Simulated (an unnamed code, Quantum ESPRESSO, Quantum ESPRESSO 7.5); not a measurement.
## The work function of Sc(0001), 6 layers, level by level

Wanted: work functions and the surface dipole of Sc(0001), 6 layers at several levels, with their cost.

Program: Quantum ESPRESSO 7.5. Level of theory: plane-wave DFT, PBE, GBRV ultrasoft pseudopotentials (geometry and cross-check by the unnamed code with PAW datasets; geometry under PBE). Results are calculated unless marked as measured.

**Measured values to reproduce.**

“Anisotropic work function of elemental crystals” (2019, arxiv:1902.07811) quotes from earlier work for Sc (polycrystalline sample, no single face): work function, loosely compared (polycrystalline sample, no single face) 3.5 eV.

**1. Starting point**

The cell holds 6 atoms: 6 Sc. Cell: a = 3.310 Å, b = 3.310 Å, c = 29.190 Å, α = 90.0°, β = 90.0°, γ = 60.0°. It derives from Sc. Vacuum lies along c.

Structure file:

```cif
data_structure
_symmetry_space_group_name_H-M 'P 1'
_symmetry_Int_Tables_number 1
_cell_length_a 3.3100
_cell_length_b 3.3100
_cell_length_c 29.1903
_cell_angle_alpha 90.000
_cell_angle_beta 90.000
_cell_angle_gamma 60.000
_cell_volume 276.97
loop_
_atom_site_label
_atom_site_type_symbol
_atom_site_fract_x
_atom_site_fract_y
_atom_site_fract_z
_atom_site_occupancy
Sc1 Sc 0.66667 0.66667 0.27406 1
Sc2 Sc 0.00000 0.00000 0.36444 1
Sc3 Sc 0.66667 0.66667 0.45481 1
Sc4 Sc 0.00000 0.00000 0.54519 1
Sc5 Sc 0.66667 0.66667 0.63556 1
Sc6 Sc 0.00000 0.00000 0.72594 1
```

**2. Geometry from the unnamed code**

A relaxation in the unnamed code fixes the structure of this slab for the runs on it.

input.yaml

```yaml
crystal:
  lattice:
    - [3.31, 0.0, 0.0]
    - [1.655, 2.8665440865, 0.0]
    - [0.0, 0.0, 29.19035]
  atoms:
    - { symbol: Sc, position: [0.6666666667, 0.6666666667, 0.274063175] }
    - { symbol: Sc, position: [0.0, 0.0, 0.364437905] }
    - { symbol: Sc, position: [0.6666666667, 0.6666666667, 0.454812635] }
    - { symbol: Sc, position: [0.0, 0.0, 0.545187365] }
    - { symbol: Sc, position: [0.6666666667, 0.6666666667, 0.635562095] }
    - { symbol: Sc, position: [0.0, 0.0, 0.725936825] }
kpoints:
  mp_grid: { grid: [12, 12, 1] }
hamiltonian:
  xc: pbe
scf:
  occupations: { method: fermi_dirac, width: 0.1 }
  convergence: { dr2_threshold: 1.0e-08 }
efield:
  axis: 3
  dipole_correction: true
  ramp_position: 0.97
  ramp_width: 0.04
relax:
  f_tol: 0.01
  constraints: [{ sites: [2, 3] }]
output:
  write_potential: true
  write_density: true
  volumetric_format: npy
```

Launch:

```sh
> dft run input.yaml --threads 4 --pin off --max-ram 8192MiB --backend cpu --events-out ev --progress --plain --runs-dir out
```

Numbers of over 12 decimals in the logs are rounded to 6 here.

What it wrote:

```text
Engine: dft, aarch64-unknown-linux-gnu
Pseudopotentials: kind: paw
Pseudopotential: Sc, paw, valence charge 11, recommended cutoff 420 eV (normal), Sc.paw
Functional definition: PBE
  parameter kappa = 0.804
  parameter beta = 0.066725
  exchange = pbe_x(kappa = kappa, mu = beta*pi^2/3)
  correlation = pbe_c(beta = beta)
Crystal: 6 atoms, lattice volume = 276.966 Å³
Basis set: ecut = 420 eV, 5521 PW (Γ), exchange–correlation on 48×48×400 points (8 copies of the dense FFT grid, shifted against one another)
Bands: 40, of which v1, the nominal top of the filled ones, is band 33 counted from 1 (32 counted from 0)
Symmetry: 6 space group operations
k-points: 19 of 144 (time reversal used)
Non-local potential: Sc, projectors of the file, l = 0: 3, l = 1: 2, l = 2: 3, l = 3: 1
PAW form: soft (Blöchl's): semilocal exchange-correlation on the pseudo side does not see the compensation charge
PAW one-centre angular grid: Sc, 590 points (default); XC on 64 Gauss nodes
Initial density: superposition of atomic densities (neutral atoms: chi_scale 0, normalization atom), corrected by the library's trained network
Initial wavefunctions: pseudopotential atomic-orbital guess
Functional: x = pbe(κ = 0.804, μ = 0.219515), c = pbe(β = 0.066725)
SCF iter   1: F=—  HF=-12813.548003 eV  |F-HF|=—  |Δ(HF+E_count)|=         —  Δρ=2.52e-3  dr2=1.29e-1  ethr=1.77e-3  p=-0.001 e·Å  D=-8.83e-4 V/Å  ΔV_dip=0.03 eV  dr2_dipole=2.63e-2  V_vac-E_F(+/−)=3.53/3.50 eV  ⟨swp⟩=7.5  Hψ=7565  notcnv=0
efield: sawtooth ramp at fractional position 0.9700 (set: `efield.ramp_position`, or a place that a band, a saddle search or an elastic batch's reference lends), width 0.0400; the density the first Hamiltonian is built on has a dipole p = -0.001 e·Å; the dipole correction subtracts the counter field D = -8.83e-4 V/Å, which shifts the + side's vacuum level by +0.03 eV against the − side's; the planar-averaged density in the ramp window peaks in size at 7.2e-5 e/Å³
automatic band count: the SCF goes on with 47 bands, as 40 were too few: the levels above may hold too much charge
preconditioner: auto → LDOS  [metal: Δε(μ)=0.004 eV  Ē_g=2.460 eV  σ=0.100 eV  W_gap=0.01  n_scr=18 (ndim 8)  ℏωp=9.5 eV  f_vac=0.401  D(μ)=13.93/eV (n_scr^D=142)  β→1.0]
SCF iter   2: F=—  HF=-12813.547178 eV  |F-HF|=—  |Δ(HF+E_count)|=   8.24e-4  Δρ=1.09e-3  dr2=5.50e-3  ethr=1.96e-4  p=-0.000 e·Å  D=-5.68e-5 V/Å  ΔV_dip=0.00 eV  dr2_dipole=5.15e-5  V_vac-E_F(+/−)=3.59/3.59 eV  ⟨swp⟩=1.7  Hψ=1093  notcnv=0
SCF iter   3: F=—  HF=-12813.547168 eV  |F-HF|=—  |Δ(HF+E_count)|=   1.02e-5  Δρ=3.08e-4  dr2=4.45e-4  ethr=8.33e-6  p=-0.000 e·Å  D=-6.07e-5 V/Å  ΔV_dip=0.00 eV  dr2_dipole=1.72e-5  V_vac-E_F(+/−)=3.61/3.61 eV  ⟨swp⟩=2.1  Hψ=1361  notcnv=0
SCF iter   4: F=—  HF=-12813.547169 eV  |F-HF|=—  |Δ(HF+E_count)|=   6.88e-7  Δρ=1.91e-4  dr2=1.92e-4  ethr=6.75e-7  p=-0.000 e·Å  D=-1.43e-5 V/Å  ΔV_dip=0.00 eV  dr2_dipole=5.81e-8  V_vac-E_F(+/−)=3.63/3.63 eV  ⟨swp⟩=2.0  Hψ=1433  notcnv=0
SCF iter   5: F=—  HF=-12813.547145 eV  |F-HF|=—  |Δ(HF+E_count)|=   2.39e-5  Δρ=4.05e-5  dr2=1.35e-5  ethr=2.91e-7  p=-0.000 e·Å  D=-5.74e-6 V/Å  ΔV_dip=0.00 eV  dr2_dipole=6.09e-7  V_vac-E_F(+/−)=3.64/3.64 eV  ⟨swp⟩=2.0  Hψ=1405  notcnv=0
SCF iter   6: F=—  HF=-12813.547077 eV  |F-HF|=—  |Δ(HF+E_count)|=   6.82e-5  Δρ=1.41e-5  dr2=2.20e-6  ethr=2.04e-8  p=-0.000 e·Å  D=-1.29e-6 V/Å  ΔV_dip=0.00 eV  dr2_dipole=1.09e-8  V_vac-E_F(+/−)=3.64/3.64 eV  ⟨swp⟩=2.2  Hψ=1091  notcnv=0
SCF iter   7: F=—  HF=-12813.546859 eV  |F-HF|=—  |Δ(HF+E_count)|=   2.18e-4  Δρ=8.37e-6  dr2=9.56e-7  ethr=3.34e-9  p=0.000 e·Å  D=2.18e-6 V/Å  ΔV_dip=-0.00 eV  dr2_dipole=2.94e-11  V_vac-E_F(+/−)=3.64/3.64 eV  ⟨swp⟩=2.2  Hψ=1212  notcnv=0
SCF iter   8: F=—  HF=-12813.546859 eV  |F-HF|=—  |Δ(HF+E_count)|=   1.36e-9  Δρ=2.84e-6  dr2=7.55e-8  ethr=1.45e-9  p=0.000 e·Å  D=3.51e-6 V/Å  ΔV_dip=-0.00 eV  dr2_dipole=2.06e-11  V_vac-E_F(+/−)=3.65/3.65 eV  ⟨swp⟩=2.4  Hψ=1234  notcnv=0
SCF iter   9: F=-12813.546859 eV  HF=-12813.546859 eV  |F-HF|=6.36e-9  |Δ(HF+E_count)|=   3.94e-9  Δρ=9.08e-7  dr2=8.42e-9  ethr=1.52e-11  p=0.000 e·Å  D=3.69e-6 V/Å  ΔV_dip=-0.00 eV  dr2_dipole=2.81e-11  V_vac-E_F(+/−)=3.65/3.65 eV  ⟨swp⟩=8.8  Hψ=4949  notcnv=0
SCF 1 converged in 9 iterations: F = -12813.546859 eV  dr2 = 8.42e-9
  greatest PAW one-centre occupation: 0.998 electrons in one spin orbital (limit 2), on the Sc atom at site 3 (counted from 0), in its partial waves of l = 0
relax step   1: F+E_penalty+E_count = -12813.54685905 eV  Δ(F+E_penalty+E_count) = +0.000e0 eV  max|allowed force component| = 2.475e-1 eV/Å  Δτ_max = 0.0000 Å  (9 SCF iters, accepted)
Bands: 47, of which v1, the nominal top of the filled ones, is band 33 counted from 1 (32 counted from 0)
Initial density: handed on by an earlier stage of this run
Initial wavefunctions: those handed on with the density
SCF iter   1: F=—  HF=-12813.684007 eV  |F-HF|=—  |Δ(HF+E_count)|=         —  Δρ=8.15e-3  dr2=2.47e0  ethr=3.10e-3  p=0.000 e·Å  D=3.65e-6 V/Å  ΔV_dip=-0.00 eV  dr2_dipole=1.11e-10  V_vac-E_F(+/−)=3.70/3.70 eV  ⟨swp⟩=3.9  Hψ=2215  notcnv=0
efield: sawtooth ramp at fractional position 0.9700 (set: `efield.ramp_position`, or a place that a band, a saddle search or an elastic batch's reference lends), width 0.0400; the density the first Hamiltonian is built on has a dipole p = 0.000 e·Å; the dipole correction subtracts the counter field D = 3.65e-6 V/Å, which shifts the + side's vacuum level by -0.00 eV against the − side's; the planar-averaged density in the ramp window peaks in size at 2.6e-6 e/Å³
preconditioner: auto → LDOS  [metal: Δε(μ)=0.009 eV  Ē_g=2.527 eV  σ=0.100 eV  W_gap=0.02  n_scr=18 (ndim 8)  ℏωp=9.5 eV  f_vac=0.418  D(μ)=11.99/eV (n_scr^D=128)  β→1.0]
SCF iter   2: F=—  HF=-12813.590712 eV  |F-HF|=—  |Δ(HF+E_count)|=   9.33e-2  Δρ=3.82e-3  dr2=2.01e-1  ethr=3.10e-3  p=0.000 e·Å  D=2.80e-6 V/Å  ΔV_dip=-0.00 eV  dr2_dipole=7.04e-7  V_vac-E_F(+/−)=3.44/3.44 eV  ⟨swp⟩=2.7  Hψ=1225  notcnv=0
SCF iter   3: F=—  HF=-12813.583920 eV  |F-HF|=—  |Δ(HF+E_count)|=   6.79e-3  Δρ=1.39e-3  dr2=3.16e-2  ethr=3.04e-4  p=0.000 e·Å  D=6.07e-6 V/Å  ΔV_dip=-0.00 eV  dr2_dipole=7.04e-9  V_vac-E_F(+/−)=3.55/3.55 eV  ⟨swp⟩=2.8  Hψ=1405  notcnv=0
SCF iter   4: F=—  HF=-12813.582624 eV  |F-HF|=—  |Δ(HF+E_count)|=   1.30e-3  Δρ=5.13e-4  dr2=2.28e-3  ethr=4.79e-5  p=0.000 e·Å  D=3.24e-6 V/Å  ΔV_dip=-0.00 eV  dr2_dipole=2.50e-9  V_vac-E_F(+/−)=3.55/3.55 eV  ⟨swp⟩=1.5  Hψ=907  notcnv=0
SCF iter   5: F=—  HF=-12813.582621 eV  |F-HF|=—  |Δ(HF+E_count)|=   3.27e-6  Δρ=1.53e-4  dr2=1.29e-4  ethr=3.46e-6  p=0.000 e·Å  D=2.83e-6 V/Å  ΔV_dip=-0.00 eV  dr2_dipole=3.22e-10  V_vac-E_F(+/−)=3.57/3.57 eV  ⟨swp⟩=1.9  Hψ=1139  notcnv=0
SCF iter   6: F=—  HF=-12813.582617 eV  |F-HF|=—  |Δ(HF+E_count)|=   3.93e-6  Δρ=4.68e-5  dr2=1.90e-5  ethr=1.96e-7  p=0.000 e·Å  D=2.37e-6 V/Å  ΔV_dip=-0.00 eV  dr2_dipole=1.11e-12  V_vac-E_F(+/−)=3.58/3.58 eV  ⟨swp⟩=2.3  Hψ=1450  notcnv=0
SCF iter   7: F=—  HF=-12813.582536 eV  |F-HF|=—  |Δ(HF+E_count)|=   8.14e-5  Δρ=2.57e-5  dr2=8.45e-6  ethr=2.88e-8  p=0.000 e·Å  D=2.76e-6 V/Å  ΔV_dip=-0.00 eV  dr2_dipole=1.71e-11  V_vac-E_F(+/−)=3.59/3.59 eV  ⟨swp⟩=2.2  Hψ=1201  notcnv=0
SCF iter   8: F=—  HF=-12813.582316 eV  |F-HF|=—  |Δ(HF+E_count)|=   2.19e-4  Δρ=8.15e-6  dr2=7.18e-7  ethr=1.28e-8  p=0.000 e·Å  D=2.75e-6 V/Å  ΔV_dip=-0.00 eV  dr2_dipole=3.75e-11  V_vac-E_F(+/−)=3.59/3.59 eV  ⟨swp⟩=2.0  Hψ=1026  notcnv=0
SCF iter   9: F=—  HF=-12813.582316 eV  |F-HF|=—  |Δ(HF+E_count)|=   1.15e-7  Δρ=3.57e-6  dr2=1.71e-7  ethr=1.09e-9  p=0.000 e·Å  D=2.89e-6 V/Å  ΔV_dip=-0.00 eV  dr2_dipole=9.73e-12  V_vac-E_F(+/−)=3.59/3.59 eV  ⟨swp⟩=2.5  Hψ=1359  notcnv=0
SCF iter  10: F=—  HF=-12813.582316 eV  |F-HF|=—  |Δ(HF+E_count)|=   2.88e-9  Δρ=1.50e-6  dr2=2.39e-8  ethr=2.59e-10  p=0.000 e·Å  D=2.88e-6 V/Å  ΔV_dip=-0.00 eV  dr2_dipole=7.25e-15  V_vac-E_F(+/−)=3.59/3.59 eV  ⟨swp⟩=2.5  Hψ=1358  notcnv=0
SCF iter  11: F=-12813.582316 eV  HF=-12813.582316 eV  |F-HF|=2.75e-10  |Δ(HF+E_count)|=   3.13e-9  Δρ=3.78e-7  dr2=3.52e-10  ethr=1.52e-11  p=0.000 e·Å  D=2.89e-6 V/Å  ΔV_dip=-0.00 eV  dr2_dipole=1.19e-12  V_vac-E_F(+/−)=3.59/3.59 eV  ⟨swp⟩=7.7  Hψ=4567  notcnv=0
SCF 2 converged in 11 iterations: F = -12813.582316 eV  dr2 = 3.52e-10
  greatest PAW one-centre occupation: 0.998 electrons in one spin orbital (limit 2), on the Sc atom at site 4 (counted from 0), in its partial waves of l = 0
relax step   2: F+E_penalty+E_count = -12813.58231634 eV  Δ(F+E_penalty+E_count) = -3.546e-2 eV  max|allowed force component| = 7.385e-3 eV/Å  Δτ_max = 0.1627 Å  (11 SCF iters, accepted)
NSCF: frozen V_eff on 19 k-points
the search or the solves at the SCF's close seem to have found levels that the self-consistency loop had missed (the run counts 1). By its estimate they hold under 1e-12 electrons; where the run keeps them, the occupations were computed again with them
WARN: The output density's exchange-correlation potential varies sharply where the density is thin. Do not read a vacuum level from v_tot or v_xc, or from such a field of the output density. On a cell that repeats whose density bears no net charge and no dipole along the vacuum's axis use v_es (v_loc + v_h of the components); under efield.dipole_correction with no amplitude use v_es + v_field, which holds any externa [...]
SCF converged after 11 iterations
Free energy (F): -12813.582316 eV
Harris-Foulkes:  -12813.582316 eV  (|F-HF|=2.75e-10)
Internal energy: -12813.135222 eV  (E = F + TS)
E sigma→0 (E₀):  -12813.358769 eV
Entropy (-TS):   -0.447094 eV (-74.516 meV/atom)
Fermi energy:    3.406924 eV
Dipole field:    D = 0.000004 V/Å  (p = 0.000006 e·Å, saw-weighted, corrected)
Work function:   Φ+ = 3.5928 eV   Φ− = 3.5930 eV
Levels:          The Fermi level and band energies are counted from a zero that moves with the ramp; work functions are not
--- Per-component energies (eV) ---
  E_band       = -1402.598564
  E_kinetic    = 1560.191389
  E_local      = -50418.978704  (includes V_loc(G=0)·N_el)
  E_nonlocal   = 501.016212
  E_hartree    = 24211.095371
  E_xc         = -622.483326
  E_vxc        = -770.180382  (∫ρ·V_xc dr)
  E_paw        = -5733.265671  (= ΣΔE_a)
  E_vpaw       = -696.838847  (= ΣTr[D̂ρ^β])
  E_aug_tail   = 0.000063  (compensation charges beyond the density's cutoff)
  E_efield     = 0.000000  (sawtooth field / dipole correction)
  E_vefield    = -0.000080  (∫n·V_field dr)
  E_ewald      = 17689.289445
  E_smearing   = -0.447094  (= −TS)
  E_closure    = -0.000000  (closes the sum)
  Σ components = -12813.582316   (vs F -12813.582316, Δ=0.00e0)
--- Forces (eV/Å), atoms counted from 1 ---
  atom   1  Sc     0.00000000    -0.00000000    -0.00169393
  atom   2  Sc    -0.00000000     0.00000000    -0.00738482
  atom   3  Sc    -0.00000000    -0.00000000     0.08889828
  atom   4  Sc     0.00000000     0.00000000    -0.08889727
  atom   5  Sc     0.00000000    -0.00000000     0.00737993
  atom   6  Sc    -0.00000000     0.00000000     0.00169762
  max |Σ_I F_I| component: 1.92e-7 eV/Å
--- Band table (eV; the first three rows and the last of 19) ---
  k-point 0: bands = [... 29 lower, 1.5612, 3.4947, 3.4951, 3.9123, 4.1307, 4.4895, 4.7718, 4.7718, ... 10 higher]
  k-point 1: bands = [... 29 lower, 1.6903, 3.5159, 3.5183, 3.7959, 4.0333, 4.4299, 4.6455, 4.6519, ... 10 higher]
  k-point 2: bands = [... 29 lower, 2.0406, 3.4948, 3.5294, 3.5369, 3.8465, 4.2596, 4.3028, 4.3196, ... 10 higher]
  k-point 18: bands = [... 29 lower, 2.9718, 2.9718, 2.9910, 2.9962, 3.3708, 3.3708, 3.7502, 3.7502, ... 10 higher]
--- Relaxed structure (2 steps of the walk, 2 accepted, 0 SCFs on fresh bases) ---
  F+E_penalty+E_count = -12813.58231634 eV   max|allowed force component| = 7.385e-3 eV/Å
  atoms:
    - { symbol: Sc, position: [0.666667, 0.666667, 0.279637] }
    - { symbol: Sc, position: [-2.2044932114342476e-19, 4.408986422868495e-19, 0.365608] }
    - { symbol: Sc, position: [0.666667, 0.666667, 0.454813] }
    - { symbol: Sc, position: [0.0, 0.0, 0.545187] }
    - { symbol: Sc, position: [0.666667, 0.666667, 0.634392] }
    - { symbol: Sc, position: [1.0502379626340663e-18, -2.1004759252681337e-18, 0.720363] }
```

Run time: 12 s. Hardware: 4 threads of Arm Neoverse V2, shared host; peak memory 0.68 GiB; 48 s of CPU time.

Relaxation path:

| step | energy less that of the first step (eV) | largest force component (eV/Å) |
| --- | --- | --- |
| 1 | 0.0000 | 0.2475 |
| 2 | -0.0355 | 0.0074 |

The atoms that moved most (Å):

| atom | dx | dy | dz | length |
| --- | --- | --- | --- | --- |
| Sc6 | 0.000 | 0.000 | -0.163 | 0.163 |
| Sc1 | 0.000 | 0.000 | 0.163 | 0.163 |
| Sc2 | 0.000 | 0.000 | 0.034 | 0.034 |
| Sc5 | 0.000 | 0.000 | -0.034 | 0.034 |

The relaxation lowers the energy by 6 meV an atom. Held were the atoms numbered 3 and 4; the forces quoted are those on the free ones.

Read from the output:

```
free energy                     : -12813.5823 eV
energy at zero smearing         : -12813.3588 eV
smearing term TS                : 0.4471 eV
Fermi energy                    : 3.407 eV
symmetry operations             : 6
work function of the upper face : 3.593 eV
work function of the lower face : 3.593 eV
dipole along the normal         : 6.33e-6 e·Å
```

[end of part 1 of 5]

[Logs are printed without paths, hosts, clocks, repeated set-up lines and the standing remarks that a program may print on its own settings, such as how far it seeks lower states.]

[Hosts, paths, dates, database ids (printed as entryN), source tags and the programs' standing remarks are cut or masked in the printed files.]

[Maps of the electrostatic potential energy from the unnamed code leave out the sawtooth potential of an applied field or a dipole correction, so their vacuum need not be flat; planar profiles and work functions include it.]
